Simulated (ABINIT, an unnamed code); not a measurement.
# How the form of the self-energy moves the gap of K2Se (Fm-3m), part 2 of 2

Wanted: the gap of K2Se (Fm-3m) under several approximations, with cost.

ABINIT 10.8.3; LDA and many-body steps on it, plane waves. Known limits of the many-body steps: not at the basis limit; no spin-orbit coupling; coarse k mesh.

So far. Step 3 (Screening, 2×2×2 mesh, 95 bands, screening to 114.3 eV): Local fields lower ε∞ by 18 %. On a Γ-centred mesh this coarse the value itself is usually too large, while a short band sum pulls it down. Step 4 (G0W0, Godby-Needs plasmon pole): The gap on the mesh goes from 1.90 eV to 3.10 eV, a correction of +1.21 eV.

### Step 5. G0W0, Engel-Farid plasmon pole

Level of this step: G0W0 on LDA, plane waves, norm-conserving pseudopotentials (ABINIT).

Input file run.abi:

```
acell 3*1.0 Angstrom
rprim 
  0.000000000000 3.838000000000 3.838000000000
  3.838000000000 0.000000000000 3.838000000000
  3.838000000000 3.838000000000 0.000000000000
ntypat 2
znucl 19 34
natom 3
typat 1 1 2
xred 
  0.250000000000 0.250000000000 0.250000000000
  0.750000000000 0.750000000000 0.750000000000
  0.000000000000 0.000000000000 0.000000000000
pp_dirpath "pseudos"
pseudos "K.upf, Se.upf"
ecut 48
ngkpt 2 2 2
nshiftk 1
shiftk 0 0 0
kptopt 1
chksymbreak 0
istwfk *1
occopt 1
irdwfk 1
optdriver 4
nband 95
gwcalctyp 0
ecutsigx 48
symsigma 1
nkptgw 2
kptgw 
  0.5000000000 0.5000000000 0.0000000000
  0.0000000000 0.0000000000 0.0000000000
bdgw 
  20 23
  19 24
ecuteps 4.2
irdscr 1
ppmodel 4
indata_prefix "in"
outdata_prefix "out"
tmpdata_prefix "tmp"
```

Run with:

```sh
$ OMP_NUM_THREADS=1 mpirun -n 4 abinit run.abi > log
```

Numbers of over 12 decimals in the logs are rounded to 6 here.

Log:

```text
.Version 10.8.3 of ABINIT. v10.8.2 released Aug 2026.

 Symmetries : space group Fm -3 m (#225); Bravais cF (face-center cubic)
[... echo of the input left out ...]
== DATASET  1 ==================================================================
-   mpi_nproc: 4, omp_nthreads: 1 (-1 if OMP is not activated)

--- !DatasetInfo
iteration_state: {dtset: 1, }
dimensions: {natom: 3, nkpt: 3, mband: 95, nsppol: 1, nspinor: 1, nspden: 1, mpw: 12150, }
cutoff_energies: {ecut:  48.0, pawecutdg:  -1.0, }
electrons: {nelect:   4.20000000E+01, charge:   0.00000000E+00, occopt:   1.00000000E+00, tsmear:   1.00000000E-02, }

 SIGMA: Calculation of the GW corrections

 Based on a program developped by R.W. Godby, V. Olevano, G. Onida, and L. Reining.
 Incorporated in ABINIT by V. Olevano, G.-M. Rignanese, and M. Torrent.
.Using double precision arithmetic ; gwpc =  8

[... cell and pseudopotentials left out ...]
--------------------------------------------------------------------------------

 ==== K-mesh for the wavefunctions ====
 Number of points in the irreducible wedge :     3
[... list of points left out ...]
 Together with 48 symmetry operations and time-reversal symmetry
 yields     8 points in the full Brillouin Zone.

 ==== Q-mesh for screening function ====
 Number of points in the irreducible wedge :     3
[... list of points left out ...]
 Together with 48 symmetry operations and time-reversal symmetry
 yields     8 points in the full Brillouin Zone.

 vcoul_init : cutoff-mode = AUXILIARY_FUNCTION
 q-points for optical limit:   1
     1)      0.000010    0.000020    0.000030
 setmesh: FFT mesh size selected  =    64x   64x   64
          total number of points  =       262144

 Number of electrons calculated from density =   42.0000; Expected =   42.0000
[...]
number of omega for Sigma on real axis              0
 max omega for Sigma on real axis  [eV]           0.00
 zcut for avoiding poles [eV]                     0.10

 EPSILON^-1 parameters (SCR file):
 dimension of the eps^-1 matrix on file            331
 dimension of the eps^-1 matrix used               331
 number of plane-waves for wavefunctions         12039
 number of bands                                    95
 number of q-points in IBZ                           3
 number of frequencies                               2
 number of real frequencies                          1
 number of imag frequencies                          1

 matrix elements of self-energy operator (all in [eV])

 Perturbative Calculation

--- !SelfEnergy_ee
iteration_state: {dtset: 1, }
kpoint     : [   0.500,    0.500,    0.000, ]
spin       : 1
KS_gap     :    3.186
QP_gap     :    4.333
Delta_QP_KS:    1.147
data: !SigmaeeData |
     Band     E0 <VxcDFT>   SigX SigC(E0)      Z dSigC/dE  Sig(E)    E-E0       E
       20   1.333 -12.865 -15.166   1.777   0.798  -0.253 -13.283  -0.418   0.914
       21   1.333 -12.865 -15.166   1.777   0.798  -0.253 -13.283  -0.418   0.914
       22   4.519  -6.138  -2.411  -2.858   0.838  -0.193  -5.409   0.728   5.247
[...]
--- !SelfEnergy_ee
iteration_state: {dtset: 1, }
kpoint     : [   0.000,    0.000,    0.000, ]
spin       : 1
KS_gap     :    2.037
QP_gap     :    3.245
Delta_QP_KS:    1.208
data: !SigmaeeData |
     Band     E0 <VxcDFT>   SigX SigC(E0)      Z dSigC/dE  Sig(E)    E-E0       E
[...]
23   6.490  -8.961  -3.837  -3.097   0.831  -0.204  -7.277   1.684   8.174
       24   6.490  -8.961  -3.837  -3.097   0.831  -0.204  -7.277   1.684   8.174

== END DATASET(S) ==============================================================
================================================================================

 -outvars: echo values of variables after computation  --------
           etotal      0.0000000000E+00
            nband          95
             nkpt           3
          spgroup         225
 [... the other variables as echoed above ...]

 Calculation completed.
```

This step gave:

- G0W0 gap on the points computed: 3.133 eV
- starting gap on the mesh: 1.896 eV
- k of the valence top: 0.5, 0.5, 0
- k of the conduction bottom: 0, 0, 0
- Z at the valence top: 0.798
- Z at the conduction bottom: 0.838
- least direct G0W0 gap on the computed points: 3.245 eV

Against G0W0 in ABINIT (2×2×2 mesh, 95 bands, screening to 114.3 eV, Godby-Needs plasmon pole), the gap moves by +0.028 eV.

### Step 6. G0W0, Hybertsen-Louie plasmon pole

Changes to run.abi since step 5:

```diff
@@ -38,3 +38,3 @@
 irdscr 1
-ppmodel 4
+ppmodel 2
 indata_prefix "in"
```

Log:

```text
.Version 10.8.3 of ABINIT. v10.8.2 released Aug 2026.

 Symmetries : space group Fm -3 m (#225); Bravais cF (face-center cubic)
[... echo of the input left out ...]
== DATASET  1 ==================================================================
-   mpi_nproc: 4, omp_nthreads: 1 (-1 if OMP is not activated)

--- !DatasetInfo
iteration_state: {dtset: 1, }
dimensions: {natom: 3, nkpt: 3, mband: 95, nsppol: 1, nspinor: 1, nspden: 1, mpw: 12150, }
cutoff_energies: {ecut:  48.0, pawecutdg:  -1.0, }
[...]
Band     E0 <VxcDFT>   SigX SigC(E0)      Z dSigC/dE  Sig(E)    E-E0       E
[...]
23   6.490  -8.961  -3.837  -3.306   0.890  -0.124  -7.343   1.617   8.107
       24   6.490  -8.961  -3.837  -3.306   0.890  -0.124  -7.343   1.617   8.107

== END DATASET(S) ==============================================================
================================================================================

 -outvars: echo values of variables after computation  --------
           etotal      0.0000000000E+00
            nband          95
             nkpt           3
          spgroup         225
 [... the other variables as echoed above ...]

 Calculation completed.
```

Numbers from this step:

```yaml
g0w0_gap_on_the_points_computed: 3.305 eV
starting_gap_on_the_mesh: 1.896 eV
k_of_the_valence_top: 0.5, 0.5, 0
k_of_the_conduction_bottom: 0, 0, 0
least_direct_g0w0_gap_on_the_computed_points: 3.429 eV
```

Against G0W0 in ABINIT (2×2×2 mesh, 95 bands, screening to 114.3 eV, Godby-Needs plasmon pole), the gap moves by +0.200 eV.

### Step 7. One-shot Hartree-Fock

This step: one-shot Hartree-Fock on LDA, plane waves, norm-conserving pseudopotentials.

Changes to run.abi since step 6:

```diff
@@ -25,4 +25,4 @@
 optdriver 4
-nband 95
-gwcalctyp 0
+nband 25
+gwcalctyp 5
 ecutsigx 48
@@ -36,5 +36,4 @@
   19 24
-ecuteps 4.2
-irdscr 1
-ppmodel 2
+ixc_sigma 40
+fftgw 31
 indata_prefix "in"
```

Log:

```text
.Version 10.8.3 of ABINIT. v10.8.2 released Aug 2026.

 Symmetries : space group Fm -3 m (#225); Bravais cF (face-center cubic)
[... echo of the input left out ...]
== DATASET  1 ==================================================================
-   mpi_nproc: 4, omp_nthreads: 1 (-1 if OMP is not activated)

--- !DatasetInfo
iteration_state: {dtset: 1, }
dimensions: {natom: 3, nkpt: 3, mband: 25, nsppol: 1, nspinor: 1, nspden: 1, mpw: 12150, }
cutoff_energies: {ecut:  48.0, pawecutdg:  -1.0, }
[...]
Band     E0 <VxcDFT>   SigX SigC(E0)      Z dSigC/dE  Sig(E)    E-E0       E
[...]
23   6.490  -8.961  -3.837   0.000   1.000   0.000  -3.837   5.123  11.613
       24   6.490  -8.961  -3.837   0.000   1.000   0.000  -3.837   5.123  11.613

== END DATASET(S) ==============================================================
================================================================================

 -outvars: echo values of variables after computation  --------
           etotal      0.0000000000E+00
            nband          25
             nkpt           3
          spgroup         225
 [... the other variables as echoed above ...]

 Calculation completed.
```

This step gave:

- quasiparticle gap on the points computed: 8.075 eV
- starting gap on the mesh: 1.896 eV
- k of the valence top: 0.5, 0.5, 0
- k of the conduction bottom: 0, 0, 0
- least direct quasiparticle gap on the computed points: 8.16 eV

Against G0W0 in ABINIT (2×2×2 mesh, 95 bands, screening to 114.3 eV, Godby-Needs plasmon pole), the gap moves by +4.970 eV.

### Step 8. Side by side

```tsv
run	mesh	bands	screening cutoff (eV)	DFT gap (eV)	gap on the mesh (eV)	direct (eV)	ε∞ used
G0W0, Godby-Needs plasmon pole	2×2×2	95	114.3	1.896	3.105	3.217	4.53
G0W0, Engel-Farid plasmon pole	2×2×2	95	114.3	1.896	3.133	3.245	4.53
G0W0, Hybertsen-Louie plasmon pole	2×2×2	95	114.3	1.896	3.305	3.429	4.53
one-shot Hartree-Fock	2×2×2	-	-	1.896	8.075	8.160	-
```

### Step 9. Summary of results

* G0W0, Godby-Needs plasmon pole: 3.105 eV
* G0W0, Engel-Farid plasmon pole: 3.133 eV
* G0W0, Hybertsen-Louie plasmon pole: 3.305 eV
* one-shot Hartree-Fock: 8.075 eV
* known limits: not at the basis limit; no spin-orbit coupling; coarse k mesh

G0W0, Engel-Farid plasmon pole: +0.028 eV against G0W0, Godby-Needs plasmon pole. G0W0, Hybertsen-Louie plasmon pole: +0.200 eV against G0W0, Godby-Needs plasmon pole. One-shot Hartree-Fock: +4.970 eV against G0W0, Godby-Needs plasmon pole. Bare exchange alone opens the gap to 8.07 eV; against G0W0, correlation takes back 4.97 eV. Bands and cutoff are finite, so the gap is not at the basis limit. The miss can reach some tenths of an eV and take either sign; the mesh is an error of its own. In the G0W0 runs levels were corrected at 2 k points alone, so a gap called «on the mesh» is the least over those, and an edge elsewhere would be missed. The 2×2×2 mesh is coarse for this cell, which bears on the long-range parts of exchange and screening. The many-body steps are scalar-relativistic: spin-orbit coupling is not in them.

[Paths, hosts, dates, memory and timing lines, banners, echoed tables and standing remarks are left out of the program output.]

[Logs are printed without paths, hosts, clocks, repeated set-up lines and the standing remarks that a program may print on its own settings, such as how far it seeks lower states.]

[Runs of the session that timed out or met a known fault of the program may be left out.]

[Hosts, paths, dates, database ids (printed as entryN), source tags and the programs' standing remarks are cut or masked in the printed files.]

[G0W0 gaps are taken among the corrected bands and points alone; a level outside them can change the order at an edge.]

[Where the unnamed code stands beside ABINIT at settings called matched, ABINIT's density can come from a denser mesh and the files from another edition; pairs whose starting gaps differed by over 0.03 eV were left out, so agreement reads better than it is.]
